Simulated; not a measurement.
# Preparing LuVO4 (I4_1/amd) as a host crystal, part 3 of 3

Before any defect goes in: LuVO4 (I4_1/amd) at rest, and how it screens a charge.

Plane-wave PAW DFT, r2SCAN; relaxation of the host's cell and atoms; PAW set soft_1 (the session's first sound run).

So far. Step 3 (Dielectric tensors of the host): The principal values of the electronic dielectric tensor are 4.18, 4.18 and 5.02. The principal values of the static dielectric tensor are 10.08, 10.08 and 17.57.

### 6. Defect free supercell relaxed from its symmetric sites

This cell, the one that will hold the defects, is built from the relaxed host. Its coarser k-points can move the atoms a little, so it is relaxed from the symmetric sites, as the reference for the test of stability.

This step: plane-wave PAW DFT, r2SCAN; relaxation of the defect-free supercell from its symmetric sites; PAW set soft_1.

Contents of pristine.symmetric/input.yaml:

```yaml
crystal:
  lattice:
    - [7.0151457672, 0.0, 0.0]
    - [0.0, 7.0151457672, 0.0]
    - [0.0, 0.0, 6.2147613731]
  atoms:
    - { symbol: Lu, position: [0.0, 0.5, 0.25] }
    - { symbol: Lu, position: [0.5, 0.0, 0.75] }
    - { symbol: Lu, position: [0.0, 0.0, 0.0] }
    - { symbol: Lu, position: [0.5, 0.5, 0.5] }
    - { symbol: V, position: [0.0, 0.0, 0.5] }
    - { symbol: V, position: [0.5, 0.5, 0.0] }
    - { symbol: V, position: [0.0, 0.5, 0.75] }
    - { symbol: V, position: [0.5, 0.0, 0.25] }
    - { symbol: O, position: [0.1868775, 0.5, 0.5746672597] }
    - { symbol: O, position: [0.6868775, 0.0, 0.0746672597] }
    - { symbol: O, position: [0.0, 0.8131225, 0.3246672597] }
    - { symbol: O, position: [0.5, 0.3131225, 0.8246672597] }
    - { symbol: O, position: [0.0, 0.1868775, 0.3246672597] }
    - { symbol: O, position: [0.5, 0.6868775, 0.8246672597] }
    - { symbol: O, position: [0.3131225, 0.0, 0.0746672597] }
    - { symbol: O, position: [0.8131225, 0.5, 0.5746672597] }
    - { symbol: O, position: [0.0, 0.6868775, 0.9253327403] }
    - { symbol: O, position: [0.5, 0.1868775, 0.4253327403] }
    - { symbol: O, position: [0.3131225, 0.5, 0.1753327403] }
    - { symbol: O, position: [0.8131225, 0.0, 0.6753327403] }
    - { symbol: O, position: [0.1868775, 0.0, 0.6753327403] }
    - { symbol: O, position: [0.6868775, 0.5, 0.1753327403] }
    - { symbol: O, position: [0.0, 0.3131225, 0.9253327403] }
    - { symbol: O, position: [0.5, 0.8131225, 0.4253327403] }
basis:
  ecutwfc: 500
  xc_grid: 2
hamiltonian:
  xc: r2scan
  pseudopotentials: { kind: paw, paw: { folder: soft_1 } }
kpoints:
  mp_grid: { grid: [1, 1, 1], shift: [0.25, 0.25, 0.25] }
scf:
  occupations: { method: fermi_dirac, width: 0.01 }
  max_iter: 80
output:
  forces: true
relax:
  f_tol: 0.01
  max_steps: 60
  escape_saddle: false
checkpoint:
  write: "../pristine.symmetric.run"
  compress: false
  write_wavefunctions: false
  write_every: 100000
```

Launch:

```bash
$ dft run input.yaml --threads 8 --pin off --max-ram 15073MiB --backend cpu --events-out ev --progress --plain --runs-dir out
```

Numbers of over 12 decimals in the logs are rounded to 6 here.

Log:

```text
[...]
Crystal: 24 atoms, lattice volume = 305.843 Å³
Basis set: ecut = 500 eV, 7771 PW (Γ), exchange–correlation on 108×108×96 points (8 copies of the dense FFT grid, shifted against one another)
Bands: 149, of which v1, the nominal top of the filled ones, is band 124 counted from 1 (123 counted from 0)
Symmetry: 8 space group operations
k-points: 1
[...]
SCF iter   1: F=—  HF=-79789.420311 eV  |F-HF|=—  |Δ(HF+E_count)|=         —  Δρ=1.01e-1  dr2=3.85e1  dr2_τ=2.62e0  ethr=3.10e-3  ⟨swp⟩=5.0  Hψ=562  notcnv=0
[...]
SCF iter  11: F=-79779.111561 eV  HF=-79779.111563 eV  |F-HF|=2.22e-6  |Δ(HF+E_count)|=   8.48e-7  Δρ=2.01e-5  dr2=1.35e-6  dr2_τ=6.85e-8  ethr=1.01e-9  ⟨swp⟩=4.0  Hψ=758  notcnv=0
SCF 1 converged in 11 iterations: F = -79779.111561 eV  dr2 = 1.35e-6
[...]
relax step   1: F+E_penalty+E_count = -79779.11156122 eV  Δ(F+E_penalty+E_count) = +0.000e0 eV  max|allowed force component| = 4.621e-2 eV/Å  Δτ_max = 0.0000 Å  (11 SCF iters, dr2 threshold 2.50e-6 eV, accepted)
[...]
relax step   2: F+E_penalty+E_count = -79779.11307216 eV  Δ(F+E_penalty+E_count) = -1.511e-3 eV  max|allowed force component| = 1.441e-2 eV/Å  Δτ_max = 0.0077 Å  (9 SCF iters, dr2 threshold 1.33e-7 eV, accepted)
relax step   3: F+E_penalty+E_count = -79779.11362074 eV  Δ(F+E_penalty+E_count) = -5.486e-4 eV  max|allowed force component| = 2.317e-2 eV/Å  Δτ_max = 0.0052 Å  (8 SCF iters, accepted)
relax step   4: F+E_penalty+E_count = -79779.11379558 eV  Δ(F+E_penalty+E_count) = -1.748e-4 eV  max|allowed force component| = 1.834e-2 eV/Å  Δτ_max = 0.0013 Å  (6 SCF iters, accepted)
relax step   5: F+E_penalty+E_count = -79779.11384990 eV  Δ(F+E_penalty+E_count) = -5.433e-5 eV  max|allowed force component| = 2.780e-3 eV/Å  Δτ_max = 0.0009 Å  (6 SCF iters, dr2 threshold 2.11e-7 eV, accepted)
[...]
SCF iter   2: F=-79779.113850 eV  HF=-79779.113850 eV  |F-HF|=2.83e-8  |Δ(HF+E_count)|=   8.09e-9  Δρ=4.00e-6  dr2=4.62e-8  dr2_τ=3.47e-9  ethr=3.15e-11  ⟨swp⟩=4.0  Hψ=520  notcnv=0
SCF 6 converged in 2 iterations: F = -79779.113850 eV  dr2 = 4.62e-8
relax step   6: F+E_penalty+E_count = -79779.11384992 eV  Δ(F+E_penalty+E_count) = -1.890e-8 eV  max|allowed force component| = 2.782e-3 eV/Å  Δτ_max = 0.0000 Å  (2 SCF iters, accepted)
[...]
SCF iter   2: F=-79779.113850 eV  HF=-79779.113850 eV  |F-HF|=1.98e-8  |Δ(HF+E_count)|=   1.14e-9  Δρ=2.95e-6  dr2=2.79e-8  dr2_τ=2.11e-9  ethr=1.85e-11  ⟨swp⟩=5.0  Hψ=531  notcnv=0
SCF 7 converged in 2 iterations: F = -79779.113850 eV  dr2 = 2.79e-8
SCF converged after 2 iterations
Free energy (F): -79779.113850 eV
[...]
Internal energy: -79779.113850 eV  (E = F + TS)
E sigma→0 (E₀):  -79779.113850 eV
Fermi energy:    9.326093 eV
[...]
--- Forces (eV/Å), atoms counted from 1 ---
  atom   1  Lu     0.00028080    -0.00028080     0.00000000
  atom   2  Lu     0.00028080    -0.00028080     0.00000000
  atom   3  Lu    -0.00028080     0.00028080     0.00000000
  atom   4  Lu    -0.00028080     0.00028080     0.00000000
  atom   5  V     -0.00278081     0.00278081     0.00000000
  atom   6  V     -0.00278081     0.00278081     0.00000000
  atom   7  V      0.00278081    -0.00278081     0.00000000
  atom   8  V      0.00278081    -0.00278081     0.00000000
  atom   9  O     -0.00005447     0.00072916     0.00048761
  atom  10  O     -0.00005447     0.00072916     0.00048761
  atom  11  O      0.00018000    -0.00022817    -0.00043066
  atom  12  O      0.00018000    -0.00022817    -0.00043066
  atom  13  O      0.00072916    -0.00005447     0.00048761
  atom  14  O      0.00072916    -0.00005447     0.00048761
  atom  15  O     -0.00022817     0.00018000    -0.00043066
  atom  16  O     -0.00022817     0.00018000    -0.00043066
  atom  17  O     -0.00018000     0.00022817     0.00043066
  atom  18  O     -0.00018000     0.00022817     0.00043066
  atom  19  O      0.00005447    -0.00072916    -0.00048761
  atom  20  O      0.00005447    -0.00072916    -0.00048761
  atom  21  O      0.00022817    -0.00018000     0.00043066
  atom  22  O      0.00022817    -0.00018000     0.00043066
  atom  23  O     -0.00072916     0.00005447    -0.00048761
  atom  24  O     -0.00072916     0.00005447    -0.00048761
  max |Σ_I F_I| component: 6.23e-19 eV/Å
--- Relaxed structure (6 steps of the walk, 6 accepted, 0 SCFs on fresh bases) ---
  F+E_penalty+E_count = -79779.11384992 eV   max|allowed force component| = 2.782e-3 eV/Å
  atoms:
    - { symbol: Lu, position: [-6.545161012320109e-5, 0.500065, 0.250000] }
    - { symbol: Lu, position: [0.499935, 6.54516101232011e-5, 0.750000] }
    - { symbol: Lu, position: [6.545161012320115e-5, -6.545161012320109e-5, 0] }
    - { symbol: Lu, position: [0.500065, 0.499935, 0.500000] }
    - { symbol: V, position: [0.000211, -0.000211, 0.500000] }
    - { symbol: V, position: [0.500211, 0.499789, 0] }
    - { symbol: V, position: [-0.000211, 0.500211, 0.750000] }
    - { symbol: V, position: [0.499789, 0.000211, 0.250000] }
    - { symbol: O, position: [0.187276, 0.501070, 0.575864] }
    - { symbol: O, position: [0.687276, 0.001070, 0.075864] }
    - { symbol: O, position: [0.000770, 0.813559, 0.323443] }
    - { symbol: O, position: [0.500770, 0.313559, 0.823443] }
    - { symbol: O, position: [0.001070, 0.187276, 0.325864] }
    - { symbol: O, position: [0.501070, 0.687276, 0.825864] }
    - { symbol: O, position: [0.313559, 0.000770, 0.073443] }
    - { symbol: O, position: [0.813559, 0.500770, 0.573443] }
    - { symbol: O, position: [-0.000770, 0.686441, 0.926557] }
    - { symbol: O, position: [0.499230, 0.186441, 0.426557] }
    - { symbol: O, position: [0.312724, 0.498930, 0.174136] }
    - { symbol: O, position: [0.812724, -0.001070, 0.674136] }
    - { symbol: O, position: [0.186441, -0.000770, 0.676557] }
    - { symbol: O, position: [0.686441, 0.499230, 0.176557] }
    - { symbol: O, position: [-0.001070, 0.312724, 0.924136] }
    - { symbol: O, position: [0.498930, 0.812724, 0.424136] }
```

Elapsed: 9.1 s, on 8 threads of Arm Neoverse V1, shared host; peak memory 0.76 GiB; 60 s of CPU time.

Step by step:

```
step  energy less that of the first step (eV)  largest force component (eV/Å)
   1                                   0.0000                          0.0462
   2                                  -0.0015                          0.0144
   3                                  -0.0021                          0.0232
   4                                  -0.0022                          0.0183
   5                                  -0.0023                          0.0028
   6                                  -0.0023                          0.0028
```

Forces are held to the 8 operations that the run works with; a distortion that breaks them can't arise in this run.

The atoms that moved most (Å):

```
atom      dx      dy      dz  length
 O24  -0.008  -0.003  -0.007   0.011
  O9   0.003   0.008   0.007   0.011
 O13   0.008   0.003   0.007   0.011
 O10   0.003   0.008   0.007   0.011
 O19  -0.003  -0.008  -0.007   0.011
 O14   0.008   0.003   0.007   0.011
 O20  -0.003  -0.008  -0.007   0.011
 O23  -0.008  -0.003  -0.007   0.011
```

Final coordinates:

```
Lu V O
1.0
     7.01515    0.00000    0.00000
     0.00000    7.01515    0.00000
     0.00000    0.00000    6.21476
Lu V O
4 4 16
Cartesian
  -0.0005 3.5080 1.5537
  3.5071 0.0005 4.6611
  0.0005 -0.0005 0.0000
  3.5080 3.5071 3.1074
  0.0015 -0.0015 3.1074
  3.5091 3.5061 0.0000
  -0.0015 3.5091 4.6611
  3.5061 0.0015 1.5537
  1.3138 3.5151 3.5789
  4.8213 0.0075 0.4715
  0.0054 5.7072 2.0101
  3.5130 2.1997 5.1175
  0.0075 1.3138 2.0252
  3.5151 4.8213 5.1326
  2.1997 0.0054 0.4564
  5.7072 3.5130 3.5638
  -0.0054 4.8155 5.7583
  3.5022 1.3079 2.6509
  2.1938 3.5001 1.0822
  5.7014 -0.0075 4.1896
  1.3079 -0.0054 4.2046
  4.8155 3.5022 1.0973
  -0.0075 2.1938 5.7433
  3.5001 5.7014 2.6359
```

### 7. Defect free supercell relaxed from displaced atoms

This step: plane-wave PAW DFT, r2SCAN; relaxation of the defect-free supercell from random displacements, a test of the host's stability; PAW set soft_1.

pristine.rattled/input.yaml, as its differences from pristine.symmetric/input.yaml of step 6:

```diff
@@ -45,6 +45,6 @@
   f_tol: 0.01
-  max_steps: 60
-  escape_saddle: false
+  max_steps: 120
+  random_displacement: { amplitude: 0.08, seed: 457 }
 checkpoint:
-  write: "../pristine.symmetric.run"
+  write: "../pristine.rattled.run"
   compress: false
```

Log:

```text
[...]
Crystal: 24 atoms, lattice volume = 305.843 Å³
Basis set: ecut = 500 eV, 7771 PW (Γ), exchange–correlation on 108×108×96 points (8 copies of the dense FFT grid, shifted against one another)
Bands: 149, of which v1, the nominal top of the filled ones, is band 124 counted from 1 (123 counted from 0)
Symmetry: 1 space group operations
k-points: 1
[...]
SCF iter   1: F=—  HF=-79788.564882 eV  |F-HF|=—  |Δ(HF+E_count)|=         —  Δρ=1.01e-1  dr2=3.84e1  dr2_τ=2.66e0  ethr=3.10e-3  ⟨swp⟩=5.0  Hψ=562  notcnv=0
[...]
SCF iter  14: F=-79778.201406 eV  HF=-79778.201406 eV  |F-HF|=1.26e-7  |Δ(HF+E_count)|=   7.86e-7  Δρ=2.09e-5  dr2=1.32e-6  dr2_τ=9.36e-8  ethr=1.01e-9  ⟨swp⟩=5.0  Hψ=766  notcnv=0
SCF 1 converged in 14 iterations: F = -79778.201406 eV  dr2 = 1.32e-6
[...]
relax step   1: F+E_penalty+E_count = -79778.20140573 eV  Δ(F+E_penalty+E_count) = +0.000e0 eV  max|allowed force component| = 3.957e0 eV/Å  Δτ_max = 0.0000 Å  (14 SCF iters, dr2 threshold 2.50e-6 eV, accepted)
[...]
relax step   2: F+E_penalty+E_count = -79778.87612376 eV  Δ(F+E_penalty+E_count) = -6.747e-1 eV  max|allowed force component| = 1.474e0 eV/Å  Δτ_max = 0.1341 Å  (9 SCF iters, dr2 threshold 1.00e-4 eV, accepted)
relax step   3: F+E_penalty+E_count = -79779.11248420 eV  Δ(F+E_penalty+E_count) = -2.364e-1 eV  max|allowed force component| = 6.514e-2 eV/Å  Δτ_max = 0.1129 Å  (9 SCF iters, dr2 threshold 1.00e-4 eV, accepted)
relax step   4: F+E_penalty+E_count = -79779.11148019 eV  Δ(F+E_penalty+E_count) = +1.004e-3 eV  max|allowed force component| = 7.957e-2 eV/Å  Δτ_max = 0.0199 Å  (8 SCF iters, dr2 threshold 2.65e-7 eV, rejected (line search))
relax step   5: F+E_penalty+E_count = -79779.11360536 eV  Δ(F+E_penalty+E_count) = -1.121e-3 eV  max|allowed force component| = 2.382e-2 eV/Å  Δτ_max = 0.0087 Å  (9 SCF iters, accepted)
relax step   6: F+E_penalty+E_count = -79779.11376294 eV  Δ(F+E_penalty+E_count) = -1.576e-4 eV  max|allowed force component| = 1.734e-2 eV/Å  Δτ_max = 0.0036 Å  (7 SCF iters, accepted)
SCF iter   1: F=—  HF=-79779.113317 eV  |F-HF|=—  |Δ(HF+E_count)|=         —  Δρ=2.09e-4  dr2=9.11e-5  dr2_τ=1.17e-3  ethr=4.61e-7  ⟨swp⟩=5.0  Hψ=279  notcnv=0  defer=12
[...]
SCF iter   6: F=-79779.113831 eV  HF=-79779.113831 eV  |F-HF|=4.09e-9  |Δ(HF+E_count)|=   2.66e-7  Δρ=3.36e-6  dr2=3.28e-8  dr2_τ=3.98e-9  ethr=4.03e-11  ⟨swp⟩=4.0  Hψ=719  notcnv=0
SCF 7 converged in 6 iterations: F = -79779.113831 eV  dr2 = 3.28e-8
relax step   7: F+E_penalty+E_count = -79779.11383113 eV  Δ(F+E_penalty+E_count) = -6.819e-5 eV  max|allowed force component| = 6.183e-3 eV/Å  Δτ_max = 0.0017 Å  (6 SCF iters, accepted)
[...]
SCF iter   2: F=-79779.113831 eV  HF=-79779.113831 eV  |F-HF|=3.67e-9  |Δ(HF+E_count)|=   8.76e-9  Δρ=2.45e-6  dr2=1.52e-8  dr2_τ=8.56e-10  ethr=1.32e-11  ⟨swp⟩=5.0  Hψ=526  notcnv=0
SCF 8 converged in 2 iterations: F = -79779.113831 eV  dr2 = 1.52e-8
SCF converged after 2 iterations
Free energy (F): -79779.113831 eV
[...]
Internal energy: -79779.113831 eV  (E = F + TS)
E sigma→0 (E₀):  -79779.113831 eV
Fermi energy:    9.326146 eV
[...]
--- Forces (eV/Å), atoms counted from 1 ---
  atom   1  Lu    -0.00294782     0.00021153     0.00019928
  atom   2  Lu     0.00109485    -0.00210685     0.00037306
  atom   3  Lu     0.00007785     0.00072644     0.00156567
  atom   4  Lu    -0.00069766    -0.00172174     0.00110636
  atom   5  V     -0.00130159    -0.00237681    -0.00524374
  atom   6  V     -0.00384918    -0.00517306    -0.00040251
  atom   7  V      0.00138675    -0.00267600     0.00078132
  atom   8  V      0.00204106     0.00232361    -0.00030889
  atom   9  O     -0.00309490    -0.00060172     0.00154154
  atom  10  O     -0.00202665     0.00122084    -0.00013369
  atom  11  O      0.00054651     0.00280857     0.00354950
  atom  12  O     -0.00025326    -0.00002154     0.00091993
  atom  13  O      0.00103409     0.00327185    -0.00262165
  atom  14  O     -0.00028833     0.00372697    -0.00193972
  atom  15  O     -0.00202112     0.00117930    -0.00043885
  atom  16  O     -0.00016072     0.00049962    -0.00108064
  atom  17  O     -0.00094408     0.00033929    -0.00079151
  atom  18  O      0.00104776    -0.00136842    -0.00610884
  atom  19  O      0.00305072     0.00055115    -0.00064058
  atom  20  O      0.00064757    -0.00011316    -0.00053435
  atom  21  O      0.00098735    -0.00056743     0.00249568
  atom  22  O      0.00301946     0.00159869     0.00168247
  atom  23  O      0.00032640     0.00141489     0.00079960
  atom  24  O      0.00003349    -0.00303821     0.00587166
  max |Σ_I F_I| component: 2.29e-3 eV/Å
--- Relaxed structure (7 steps of the walk, 6 accepted, 0 SCFs on fresh bases) ---
  F+E_penalty+E_count = -79779.11383113 eV   max|allowed force component| = 6.183e-3 eV/Å
  atoms:
    - { symbol: Lu, position: [0.000690, 0.499969, 0.249708] }
    - { symbol: Lu, position: [0.500525, 0.000165, 0.749723] }
    - { symbol: Lu, position: [0.000706, -0.000194, -0.000284] }
    - { symbol: Lu, position: [0.500829, 0.499957, 0.499691] }
    - { symbol: V, position: [0.000778, -0.000332, 0.499742] }
    - { symbol: V, position: [0.500937, 0.499891, -0.000290] }
    - { symbol: V, position: [0.000577, 0.500106, 0.749699] }
    - { symbol: V, position: [0.500430, 0.000273, 0.249724] }
    - { symbol: O, position: [0.188067, 0.501075, 0.575546] }
    - { symbol: O, position: [0.687959, 0.001182, 0.075664] }
    - { symbol: O, position: [0.001362, 0.813475, 0.323074] }
    - { symbol: O, position: [0.501507, 0.313651, 0.823177] }
    - { symbol: O, position: [0.001687, 0.187185, 0.325688] }
    - { symbol: O, position: [0.501875, 0.687352, 0.825560] }
    - { symbol: O, position: [0.314241, 0.000819, 0.073094] }
    - { symbol: O, position: [0.814328, 0.500697, 0.573179] }
    - { symbol: O, position: [-1.8004438122717602e-5, 0.686308, 0.926294] }
    - { symbol: O, position: [0.499782, 0.186407, 0.426497] }
    - { symbol: O, position: [0.313402, 0.498911, 0.173787] }
    - { symbol: O, position: [0.813307, -0.001237, 0.673902] }
    - { symbol: O, position: [0.187037, -0.000918, 0.676236] }
    - { symbol: O, position: [0.687129, 0.499160, 0.176317] }
    - { symbol: O, position: [-0.000338, 0.312581, 0.923791] }
    - { symbol: O, position: [0.499542, 0.812704, 0.423654] }
```

Elapsed: 21 s, on 8 threads; peak memory 0.76 GiB; 2.5 min of CPU time.

The steps of the relaxation:

```
step  energy less that of the first step (eV)  largest force component (eV/Å)
   1                                   0.0000                          3.9567
   2                                  -0.6747                          1.4741
   3                                  -0.9111                          0.0651
   4                                  -0.9101                          0.0796
   5                                  -0.9122                          0.0238
   6                                  -0.9124                          0.0173
   7                                  -0.9124                          0.0062
```

Relaxation step 4 was tried and not accepted.

The atoms that moved most (Å, from the sites as typed, ahead of the random displacement, the mean shift of all atoms taken out):

```
atom      dx      dy      dz  length
 O24  -0.008  -0.003  -0.009   0.012
 O10   0.003   0.009   0.008   0.012
 O14   0.008   0.004   0.007   0.012
 O20  -0.003  -0.008  -0.007   0.012
 O18  -0.006  -0.003   0.009   0.011
  O9   0.004   0.008   0.007   0.011
 O23  -0.007  -0.004  -0.008   0.011
 O19  -0.003  -0.007  -0.008   0.011
```

Final coordinates:

```
Lu V O
1.0
     7.01515    0.00000    0.00000
     0.00000    7.01515    0.00000
     0.00000    0.00000    6.21476
Lu V O
4 4 16
Cartesian
  0.0048 3.5074 1.5519
  3.5113 0.0012 4.6594
  0.0050 -0.0014 -0.0018
  3.5134 3.5073 3.1055
  0.0055 -0.0023 3.1058
  3.5141 3.5068 -0.0018
  0.0040 3.5083 4.6592
  3.5106 0.0019 1.5520
  1.3193 3.5151 3.5769
  4.8261 0.0083 0.4702
  0.0096 5.7066 2.0078
  3.5181 2.2003 5.1158
  0.0118 1.3131 2.0241
  3.5207 4.8219 5.1307
  2.2044 0.0057 0.4543
  5.7126 3.5125 3.5622
  -0.0001 4.8145 5.7567
  3.5060 1.3077 2.6506
  2.1986 3.4999 1.0800
  5.7055 -0.0087 4.1881
  1.3121 -0.0064 4.2026
  4.8203 3.5017 1.0958
  -0.0024 2.1928 5.7411
  3.5044 5.7012 2.6329
```

The relaxation ends 38 meV an atom lower than the displaced start, with a largest force component of 0.0062 eV/Å.

### 8. What came out

```json
{"primitive cell vectors, lengths": "5.853, 5.853, 5.853 Å", "electronic dielectric constant": "principal values (4.18, 4.18, 5.02)", "static dielectric constant": "principal values (10.08, 10.08, 17.57)", "gap on the k-mesh of the response run (PBEsol)": "2.93 eV", "supercell relaxed in its symmetry less the displaced and relaxed one": "0.000 eV", "energy an atom at one point at (¼, ¼, ¼) less that on the dense mesh": "0.000 eV"}
```

What this shows: Step 6: From the first step to the last the energy fell by 0.002 eV, and the largest move was 0.011 Å (O24 and 7 other atoms alike). Step 7: The energy fell by 0.912 eV from the randomly displaced start; against the sites as typed, O24 ends farthest off, by 0.01 Å, once the mean shift is taken out. The displaced cell ends within 0.01 eV of the symmetric one relaxed in its symmetry, so no lower structure shows in this supercell. The k-mesh can miss the band edges, so this gap is an upper bound at this level. All at zero temperature.

[Logs are printed without paths, hosts, clocks, repeated set-up lines and the standing remarks that a program may print on its own settings, such as how far it seeks lower states.]

[Hosts, paths, dates, database ids (printed as entryN), source tags and the programs' standing remarks are cut or masked in the printed files.]

[Runs of the host that timed out are not shown.]

[For some hosts the program warned that the k-mesh of the response run may be too coarse for force constants and the static dielectric constant; such warnings are not always shown.]
